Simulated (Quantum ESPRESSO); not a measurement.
# Energy-loss spectra of MgO (Periclase) at finite momentum, part 2 of 2

What would EELS show for MgO (Periclase) at finite q? The cell comes from an older database entry, whose edges can differ from later determinations, mostly by under a per cent.

Quantum ESPRESSO 7.5; DFT, PBE, plane waves with norm-conserving potentials (PseudoDojo), scalar-relativistic, Liouville-Lanczos linear response at finite momentum transfer.

So far. Step 2 (Ground state): There is a gap, 4.73 eV on this mesh (points off the mesh can give less).

The database entry behind the starting cell differs from later determinations by our own check (about 0.1 % long), so it need not match the best structure at ambient conditions.

### Step 4. Loss function, TDDFT (continued)

|q| = 0.30 Å⁻¹. The momentum lies along (1.00, 0.00, 0.00); sum at mesh points, not converged in k. Loss function −Im 1/ε(q,E), q = 0.30 Å⁻¹ against energy loss; read off at these points:

| energy loss (eV) | loss function −Im 1/ε(q,E), q = 0.30 Å⁻¹ |
| --- | --- |
| 0.0 | 0 |
| 1.0 | 9.9e-4 |
| 2.0 | 0.00204 |
| 3.0 | 0.00324 |
| 4.0 | 0.00473 |
| 5.0 | 0.00683 |
| 6.0 | 0.0106 |
| 7.0 | 0.0268 |
| 8.0 | 0.0715 |
| 9.0 | 0.110 |
| 10.0 | 0.149 |
| 11.0 | 0.190 |
| 12.0 | 0.233 |
| 13.0 | 0.278 |
| 14.0 | 0.329 |
| 15.0 | 0.387 |
| 16.0 | 0.457 |
| 17.0 | 0.549 |
| 18.0 | 0.674 |
| 19.0 | 0.849 |
| 20.0 | 1.09 |
| 21.0 | 1.37 |
| 22.0 | 1.61 |
| 22.5 | 1.64 |
| 23.0 | 1.60 |
| 24.0 | 1.35 |
| 25.0 | 1.04 |
| 26.0 | 0.789 |
| 27.0 | 0.619 |
| 28.0 | 0.511 |
| 29.0 | 0.446 |
| 30.0 | 0.410 |
| 31.0 | 0.396 |
| 32.0 | 0.397 |
| 33.0 | 0.406 |
| 34.0 | 0.418 |
| 35.0 | 0.425 |
| 36.0 | 0.417 |
| 37.0 | 0.395 |
| 38.0 | 0.360 |
| 39.0 | 0.321 |
| 40.0 | 0.284 |

The loss function −Im 1/ε(q,E), q = 0.30 Å⁻¹ has its highest peak at 22.5 eV.

### Step 5. Loss function, RPA

eels.in

```
&lr_input
  prefix = 'x'
  outdir = './tmp'
  restart = .false.
/
&lr_control
  calculator = 'lanczos'
  itermax = 300
  q1 = 0.14237
  q2 = 0.0
  q3 = 0.0
  approximation = 'RPA_with_CLFE'
  pseudo_hermitian = .true.
/
```

spectrum.in

```
&lr_input
  prefix = 'x'
  outdir = './tmp'
  eels = .true.
  itermax0 = 300
  itermax = 20000
  extrapolation = 'osc'
  epsil = 0.02205
  units = 1
  start = 0.0
  end = 40
  increment = 0.08
/
```

Launch:

```
$ mpirun -n 4 turbo_eels.x -nk 4 -in eels.in
$ turbo_spectrum.x -in spectrum.in
```

Log:

```text
[banner, memory and clock lines left out]

     IMPORTANT: XC functional enforced from input :
     Exchange-correlation= PBE
                           (   1   4   3   4   0   0   0)
     Any further DFT definition will be discarded

     G-vector sticks info

     I. Timrov, N. Vast, R. Gebauer, and S. Baroni,
     Electron energy loss and inelastic x-ray scattering cross sections
     from time-dependent density-functional perturbation theory
     Phys. Rev. B 88, 064301 (2013); ibid. 91, 139901 (2015).

     I. Timrov, N. Vast, R. Gebauer, and S. Baroni,
[...]
Lanczos iteration:    299
     alpha(00000299)=  0.000000
     beta (00000299)= 46.945588
     gamma(00000299)= 46.945588
     z1=       1  0.000000000000000E+00  0.000000000000000E+00

     Lanczos iteration:    300
     alpha(00000300)=  0.000000
     beta (00000300)= 47.401176
     gamma(00000300)= 47.401176
     z1=       1 -0.261719208851232E-02  0.757500727817974E-14
     End of Lanczos iterations

     Finished linear response calculation...

                                        0.00s GPU  (     150 calls)
                                        0.00s GPU  (    5100 calls)

     US routines

     EELS routines
                                        0.00s GPU  (     150 calls)
```

The job ended after 1.9 min (4 MPI ranks of Arm Neoverse V2, shared host; peak memory 0.13 GiB).

This step gave:

* f-sum rule violated by: 76.38 %
* centre of weight of the strongest loss peak in the window: 22.37 eV

|q| = 0.30 Å⁻¹. The momentum lies along (1.00, 0.00, 0.00); sum at mesh points, not converged in k. Table of loss function −Im 1/ε(q,E), q = 0.30 Å⁻¹ by energy loss; read off at these points:

energy loss (eV), loss function −Im 1/ε(q,E), q = 0.30 Å⁻¹ and a bar from the least value:
```
      0.0       0.00 
      1.0       0.00 
      2.0       0.00 
      3.0       0.00 
      4.0       0.00 
      5.0       0.01 
      6.0       0.01 
      7.0       0.03 #
      8.0       0.07 #
      9.0       0.11 ##
     10.0       0.14 ###
     11.0       0.18 ####
     12.0       0.23 ####
     13.0       0.27 #####
     14.0       0.32 ######
     15.0       0.38 ########
     16.0       0.46 #########
     17.0       0.55 ###########
     18.0       0.67 #############
     19.0       0.83 #################
     20.0       1.05 #####################
     21.0       1.30 ##########################
     22.0       1.48 ##############################
     22.5       1.51 ##############################
     23.0       1.47 #############################
     24.0       1.26 #########################
     25.0       0.99 ####################
     26.0       0.76 ###############
     27.0       0.60 ############
     28.0       0.50 ##########
     29.0       0.43 #########
     30.0       0.40 ########
     31.0       0.38 ########
     32.0       0.37 #######
     33.0       0.38 ########
     34.0       0.39 ########
     35.0       0.40 ########
     36.0       0.40 ########
     37.0       0.39 ########
     38.0       0.37 #######
     39.0       0.34 #######
     40.0       0.31 ######
```

The centre of weight of the strongest loss peak stays at 22.4 eV, at about the same cost.

### Step 6. Outcome

```
centre of weight of the strongest loss peak in the window (loss function, TDDFT, q = 0.30 per Å) : 22.4 eV
centre of weight of the strongest loss peak in the window (loss function, RPA, q = 0.30 per Å)   : 22.4 eV
```

The centre of weight of the loss peak changes by under 1 % in “loss function, RPA”. At q = 0.30 Å⁻¹ the loss function has distinct maxima near 22.5 eV. Heights and fine structure depend on the k-mesh and the broadening typed, and on the length of the Lanczos chain. The window ends at 40 eV, and stronger loss can lie above it. Excitons are missing, and the PBE gap shifts the onset of loss.

[Machine, clock, banner and «Message from routine» lines are left out of the logs.]

[Logs are printed without paths, hosts, clocks, repeated set-up lines and the standing remarks that a program may print on its own settings, such as how far it seeks lower states.]

[Hosts, paths, dates, database ids (printed as entryN), source tags and the programs' standing remarks are cut or masked in the printed files.]
